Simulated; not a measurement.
**Sensitivity of the G0W0 gap of GaN (P6_3mc)**

Aim: change settings of a G0W0 run on GaN (P6_3mc) and see what moves.

Main program and level: unnamed code; G0W0 on PBE, plane waves, PAW; PAW set soft_1.

The database entry behind the starting cell has ideal inner coordinates that were not refined, so it need not match the best structure at ambient conditions.

## (1) Set-up

The structure is hexagonal, space group P6_3mc (No. 186). Conventional cell: a = 3.190 Å, b = 3.190 Å, c = 5.189 Å, α = 90.00°, β = 90.00°, γ = 120.00°. Nearest to Ga lie 4 N at 1.95 Å. Nearest to N lie 4 Ga at 1.95 Å. Farther neighbours and most contacts between anions are not listed.

As a file:

```cif
data_structure
_symmetry_space_group_name_H-M 'P6_3mc'
_symmetry_Int_Tables_number 186
_cell_length_a 3.1900
_cell_length_b 3.1900
_cell_length_c 5.1890
_cell_angle_alpha 90.000
_cell_angle_beta 90.000
_cell_angle_gamma 120.000
_cell_volume 45.73
loop_
_atom_site_label
_atom_site_type_symbol
_atom_site_symmetry_multiplicity
_atom_site_Wyckoff_symbol
_atom_site_fract_x
_atom_site_fract_y
_atom_site_fract_z
_atom_site_occupancy
Ga1 Ga 2 b 0.66667 0.33333 0.00000 1
N1 N 2 b 0.66667 0.33333 0.37500 1
```

The cell and positions come from the Crystallography Open Database and are kept as given unless a step says otherwise.

## (2) The base run: 6×6×4 mesh, 36 empty bands, screening to 50 eV, PAW set soft_1 files

Now the one-shot GW correction: screening in the RPA, then the self-energy of the levels asked for. This step takes PAW set soft_1 files.

The input, input.yaml:

```yaml
crystal:
  lattice:
    - [3.19, 0.0, 0.0]
    - [-1.595, 2.7626210381, 0.0]
    - [0.0, 0.0, 5.189]
  atoms:
    - { symbol: Ga, position: [0.6666666667, 0.3333333333, 0.0] }
    - { symbol: Ga, position: [0.3333333333, 0.6666666667, 0.5] }
    - { symbol: "N", position: [0.6666666667, 0.3333333333, 0.375] }
    - { symbol: "N", position: [0.3333333333, 0.6666666667, 0.875] }
kpoints:
  mp_grid: { grid: [6, 6, 4] }
hamiltonian:
  xc: pbe
  pseudopotentials: { kind: paw, paw: { folder: soft_1 } }
scf:
  occupations: { method: fixed }
gw:
  n_empty_bands: 36
  ecut_chi: 50
  qp_bands: [v2, c2]
  qp_kpoints: band_edges
  screening: { model: contour_deformation }
```

Run with:

```console
dft run input.yaml --threads 3 --pin off --max-ram 92160MiB --backend cuda --events-out ev --progress --plain --runs-dir out --devices 1 --max-vram 13GiB
```

Numbers of over 12 decimals in the logs are rounded to 6 here.

What it wrote:

```text
GPUs: using 1 of 1 available (devices: 1).
Engine: dft, x86_64-unknown-linux-gnu
Pseudopotentials: kind: paw
Pseudopotential: Ga, paw, valence charge 13, recommended cutoff 420 eV (normal), soft_1/Ga.paw
Pseudopotential: N, paw, valence charge 5, recommended cutoff 420 eV (normal), soft_1/N.paw
Functional definition: PBE
  parameter kappa = 0.804
  parameter beta = 0.066725
  exchange = pbe_x(kappa = kappa, mu = beta*pi^2/3)
  correlation = pbe_c(beta = beta)
device memory: the entry about to start is reckoned to put 0.6 GiB on a device that reports 54.5 GiB free (of which the cap on the GPU budget leaves the run 13.0 GiB)
GPU FFT provider: cuFFT
GPU libraries: cuBLAS 13.8.2, cuFFT 12.4.0, cuSOLVER 12.3.4
Crystal: 4 atoms, lattice volume = 45.729 Å³
Basis set: ecut = 420 eV, 917 PW (Γ)
Bands: 22, of which v1, the nominal top of the filled ones, is band 18 counted from 1 (17 counted from 0)
Symmetry: 12 space group operations
Space group: P63mc (ITA 186), of the structure as read, at distance tolerance 3.6e-5 Å
k-points: 21 of 144 (time reversal used)
Non-local potential: Ga, projectors of the file, l = 0: 2, l = 1: 2, l = 2: 3, l = 3: 1
Non-local potential: N, projectors of the file, l = 0: 2, l = 1: 2, l = 2: 1
PAW form: soft (Blöchl's): semilocal exchange-correlation on the pseudo side does not see the compensation charge
PAW one-centre angular grid: Ga, 590 points (default); XC on 64 Gauss nodes
PAW one-centre angular grid: N, 110 points (default); XC on 64 Gauss nodes
Initial density: superposition of atomic densities (chi_scale 0.1, normalization cell, long waves kept (reshape's long-wave potential 0.00 eV rms))
Initial wavefunctions: pseudopotential atomic-orbital guess
GPU buffer pool allocated for 20736 grid points (all kernels)
GPU transforms: local potential and band sums: pruned to the plane-wave sphere, on 24×24×36
Functional: x = pbe(κ = 0.804, μ = 0.219515), c = pbe(β = 0.066725)
SCF iter   1: F=—  HF=-8337.203660 eV  |F-HF|=—  |Δ(HF+E_count)|=         —  Δρ=1.13e-1  dr2=5.09e0  ethr=3.10e-3  ⟨swp⟩=4.0  Hψ=1676  notcnv=0  defer=6
preconditioner: auto → Resta (q_TF=auto, 2.622 Å⁻¹)  ε∞=4.8  [insulator: Δε(μ)=2.712 eV  Ē_g=16.854 eV  n_scr=22 (ndim 8)  ℏωp=32.9 eV  f_vac=0.000  ε∞_Penn≈4.8]
SCF iter   2: F=—  HF=-8335.919140 eV  |F-HF|=—  |Δ(HF+E_count)|=    1.28e0  Δρ=4.68e-2  dr2=5.39e-1  ethr=3.10e-3  ⟨swp⟩=2.0  Hψ=1077  notcnv=0  defer=17
SCF iter   3: F=—  HF=-8335.833719 eV  |F-HF|=—  |Δ(HF+E_count)|=   8.54e-2  Δρ=1.84e-2  dr2=1.11e-1  ethr=1.50e-3  ⟨swp⟩=2.0  Hψ=674  notcnv=0  defer=40
SCF iter   4: F=—  HF=-8335.820793 eV  |F-HF|=—  |Δ(HF+E_count)|=   1.29e-2  Δρ=3.22e-3  dr2=5.86e-3  ethr=3.10e-4  ⟨swp⟩=3.0  Hψ=881  notcnv=0  defer=40
[...]
E_aug_tail   = 0.001510  (compensation charges beyond the density's cutoff)
  E_ewald      = -3172.508547
  E_smearing   = -0.000000  (= −TS)
  E_closure    = -0.000000  (closes the sum)
  Σ components = -8335.821065   (vs F -8335.821065, Δ=0.00e0)
--- Band table (eV; the first three rows and the last of 21) ---
  k-point 0: bands = [... 14 lower, 8.6362, 9.6161, 9.6804, 9.6804, 11.5708, 13.9224, 18.8640, 19.5628]
  k-point 1: bands = [... 14 lower, 8.7826, 8.7826, 9.5208, 9.5208, 12.7681, 14.0264, 18.4765, 19.2403]
  k-point 2: bands = [... 14 lower, 9.1450, 9.1450, 9.1450, 9.1450, 13.9058, 13.9058, 18.1603, 18.1603]
  k-point 20: bands = [... 14 lower, 5.5091, 5.5091, 8.1880, 8.1880, 16.0948, 16.0948, 16.9773, 16.9773]
--- G₀W₀: contour deformation, 6 samples at zero and on the imaginary axis and 2 off it, 144 q-points, 36 empty bands' worth ---
  eigenvalues of the whole cell's RPA ε∞ on this k-mesh (on a slab, of 1 + 4πα/V) = 6.1109, 6.1670, 6.1670; static W/v taken at q = 0 is 0.162567
  bands read: the sum over 54 bands ends inside a degenerate multiplet in 2 slots, whose members it reads at an even weight; the widest, k=0: bands 54 to 55 (counted from 1) at 1/2 each
  gw.qp_kpoints: band_edges: 15 of 21 stored k-points solved, in 1 pass; an edge of the gap read off the rows below is read off those points alone
    valence top: of the k-points left out ik 12 came nearest to being solved in a further pass, in band 18 (counted from 1, as in the quasiparticle table): it holds the edge there only if its correction is more favourable than any solved in that band by at least 0.924 eV; those differ by 0.412 eV
    conduction bottom: of the k-points left out ik 12 came nearest to being solved in a further pass, in band 19 (counted from 1, as in the quasiparticle table): it holds the edge there only if its correction is more favourable than any solved in that band by at least 2.631 eV; those differ by 0.764 eV
  `?` marks the rows in doubt; gw_qp.tsv's column doubts and the gw_qp event give each row's grounds
    ik  band        ε_KS         Σx   Σc(E_QP)       V_xc       Z   E_QP_lin       E_QP  E_QP is
     0    17      9.6804   -23.8574     3.5953   -20.2303  0.7780     9.6485     9.6485  root
     0    18      9.6804   -23.8574     3.5953   -20.2303  0.7780     9.6485     9.6485  root
     0    19     11.5708   -11.5392    -3.3371   -15.7696  0.8126    12.4747    12.4640  root
     0    20     13.9224   -10.1834    -3.9630   -15.2907  0.8144    15.0892    15.0667  root
     1    17      9.5208   -23.7219     3.6379   -20.0301  0.7773     9.4668     9.4668  root
     1    18      9.5208   -23.7219     3.6379   -20.0301  0.7773     9.4668     9.4668  root
     1    19     12.7681   -12.2078    -3.2262   -16.4935  0.8030    13.8447    13.8276  root
     1    20     14.0264   -10.1639    -3.9829   -15.3102  0.8116    15.2136    15.1897  root
[...]
18    20     17.4614   -11.2866    -4.8642   -17.9138  0.7730    19.3734    19.2244  root ?
    20    17      8.1880   -22.2764     3.8744   -18.2403  0.7705     8.0259     8.0263  root
    20    18      8.1880   -22.2764     3.8744   -18.2403  0.7705     8.0259     8.0263  root
    20    19     16.0948    -9.5392    -4.2978   -14.9797  0.8079    17.2636    17.2376  root
    20    20     16.0948    -9.5392    -4.2978   -14.9797  0.8079    17.2636    17.2376  root
[key lines of the parts left out:]
SCF converged after 9 iterations
Free energy (F): -8335.821065 eV
Fermi energy:    9.680356 eV
```

The job ended after 12 s (1 × NVIDIA H100 80GB HBM3 (shared by 6 runs) with 3 threads of AMD EPYC 7R13 (Zen 3), shared host; peak memory 0.99 GiB).

This step gave:

| Property | Result |
| --- | --- |
| bands summed | 54 |
| RPA ε∞ on this mesh (eigenvalues) | 6.111, 6.167, 6.167 |
| plane waves in the screening matrix | 35 |
| q-points in the mesh | 144 |
| G0W0 gap on the mesh | 2.816 eV |
| k of the valence top | 0, 0, 0 |
| k of the conduction bottom | 0, 0, 0 |
| starting gap on the mesh | 1.890 eV |
| Z at the valence top | 0.7780 |
| Z at the conduction bottom | 0.8126 |
| least direct G0W0 gap on the computed points | 2.816 eV |

The gap on the mesh goes from 1.89 eV to 2.82 eV, a correction of +0.93 eV. Between the two edge states, bare exchange in place of the xc potential would open the gap by 7.86 eV, and correlation takes back 6.93 eV.

## (3) Variant: no symmetry

Edit input.yaml of step 2 so:

```diff
@@ -10,2 +10,3 @@
     - { symbol: "N", position: [0.3333333333, 0.6666666667, 0.875] }
+  symmetry: { detect: false }
 kpoints:
@@ -18,4 +19,4 @@
 gw:
-  n_empty_bands: 36
-  ecut_chi: 50
+  n_empty_bands: 48
+  ecut_chi: 60
   qp_bands: [v2, c2]
```

What it wrote:

```text
GPUs: using 1 of 1 available (devices: 1).
[...]
GPU FFT provider: cuFFT
GPU libraries: cuBLAS 13.8.2, cuFFT 12.4.0, cuSOLVER 12.3.4
Crystal: 4 atoms, lattice volume = 45.729 Å³
Basis set: ecut = 420 eV, 917 PW (Γ)
Bands: 22, of which v1, the nominal top of the filled ones, is band 18 counted from 1 (17 counted from 0)
Symmetry: 1 space group operations
k-points: 76 of 144 (time reversal used)
[...]
GPU buffer pool allocated for 20736 grid points (all kernels)
[...]
SCF iter   1: F=—  HF=-8337.203666 eV  |F-HF|=—  |Δ(HF+E_count)|=         —  Δρ=1.13e-1  dr2=5.09e0  ethr=3.10e-3  ⟨swp⟩=4.0  Hψ=5994  notcnv=0  defer=18
[...]
SCF iter   9: F=-8335.821065 eV  HF=-8335.821065 eV  |F-HF|=1.56e-9  |Δ(HF+E_count)|=   1.68e-7  Δρ=3.06e-6  dr2=4.46e-9  ethr=2.78e-10  ⟨swp⟩=4.1  Hψ=5575  notcnv=0
SCF 1 converged in 9 iterations: F = -8335.821065 eV  dr2 = 4.46e-9
[...]
NSCF: frozen V_eff on 76 k-points, pencils in batches of 32, up to order 88
[...]
NSCF: frozen V_eff on 76 k-points
G₀W₀ screening: q 1/76
[... further progress lines ...]
SCF converged after 9 iterations
Free energy (F): -8335.821065 eV
[...]
Internal energy: -8335.821065 eV  (E = F + TS)
E sigma→0 (E₀):  -8335.821065 eV
Fermi energy:    9.680359 eV
[...]
--- Band table (eV; the first three rows and the last of 76) ---
  k-point 0: bands = [... 14 lower, 8.6362, 9.6161, 9.6804, 9.6804, 11.5708, 13.9224, 18.8640, 19.5628]
  k-point 1: bands = [... 14 lower, 8.7826, 8.7826, 9.5208, 9.5208, 12.7681, 14.0264, 18.4765, 19.2403]
  k-point 2: bands = [... 14 lower, 9.1450, 9.1450, 9.1451, 9.1451, 13.9058, 13.9058, 18.1603, 18.1603]
  k-point 75: bands = [... 14 lower, 7.7476, 7.7476, 7.7704, 7.7705, 14.0684, 14.0685, 17.4524, 17.4524]
[...]
0    17      9.6804   -23.8574     3.5071   -20.2303  0.7762     9.5602     9.5604  root
     0    18      9.6804   -23.8574     3.5071   -20.2303  0.7762     9.5602     9.5604  root
     0    19     11.5708   -11.5392    -3.3743   -15.7696  0.8108    12.4362    12.4268  root
     0    20     13.9224   -10.1834    -4.0616   -15.2907  0.8132    14.9857    14.9682  root
     1    17      9.5208   -23.7219     3.5482   -20.0301  0.7756     9.3769     9.3771  root
     1    18      9.5208   -23.7219     3.5482   -20.0301  0.7756     9.3769     9.3771  root
     1    19     12.7681   -12.2078    -3.2902   -16.4935  0.8011    13.7780    13.7637  root
     1    20     14.0264   -10.1639    -4.0781   -15.3102  0.8104    15.1134    15.0946  root
[...]
46    20     17.4614   -11.2866    -4.9729   -17.9138  0.7710    19.2168    19.1156  root ?
[...]
75    17      7.7705   -22.2192     3.8213   -18.0532  0.7675     7.4237     7.4257  root
    75    18      7.7705   -22.2192     3.8213   -18.0532  0.7675     7.4237     7.4257  root
    75    19     14.0685    -9.0589    -3.9467   -13.7231  0.8160    14.7931    14.7859  root
    75    20     14.0685    -9.0589    -3.9467   -13.7231  0.8160    14.7931    14.7859  root
```

Wall time 25 s (1 × NVIDIA H100 80GB HBM3 (shared by 6 runs) with 3 threads); peak memory 1.1 GiB.

The G0W0 gap on the mesh is 2.866 eV.

Against the base:

```tsv
setting	base	variant
empty bands	36	48
screening cutoff (eV)	50	60
symmetry detection	-	false
```

```tsv
quantity	variant	base
starting gap on the mesh	1.890	1.890
G0W0 gap on the mesh	2.866	2.816
least direct G0W0 gap on the computed points	2.866	2.816
Z at the valence top	0.776	0.778
Z at the conduction bottom	0.811	0.813
```

## (4) Results

```
base        : 2.82 eV, 12 s
no symmetry : 2.87 eV, 25 s
```

In words: No symmetry: the gap moves by +0.05 eV and the time by a factor of 2.1. The variant differs from the base in empty bands, screening cutoff and symmetry detection together, so the change can't be laid to one of them. Symmetry itself changes the cost, not the physics. All runs here use a coarse mesh and modest cutoffs; they test settings and are not final values. The many-body steps are scalar-relativistic: spin-orbit coupling is not in them.

[Paths, hosts, dates, memory and timing lines, banners, echoed tables and standing remarks are left out of the program output.]

[Logs are printed without paths, hosts, clocks, repeated set-up lines and the standing remarks that a program may print on its own settings, such as how far it seeks lower states.]

[Runs of the session that timed out or met a known fault of the program may be left out.]

[Cells called generated may have been cut or substituted from an entry of the Crystallography Open Database or the Materials Project.]

[Hosts, paths, dates, database ids (printed as entryN), source tags and the programs' standing remarks are cut or masked in the printed files.]
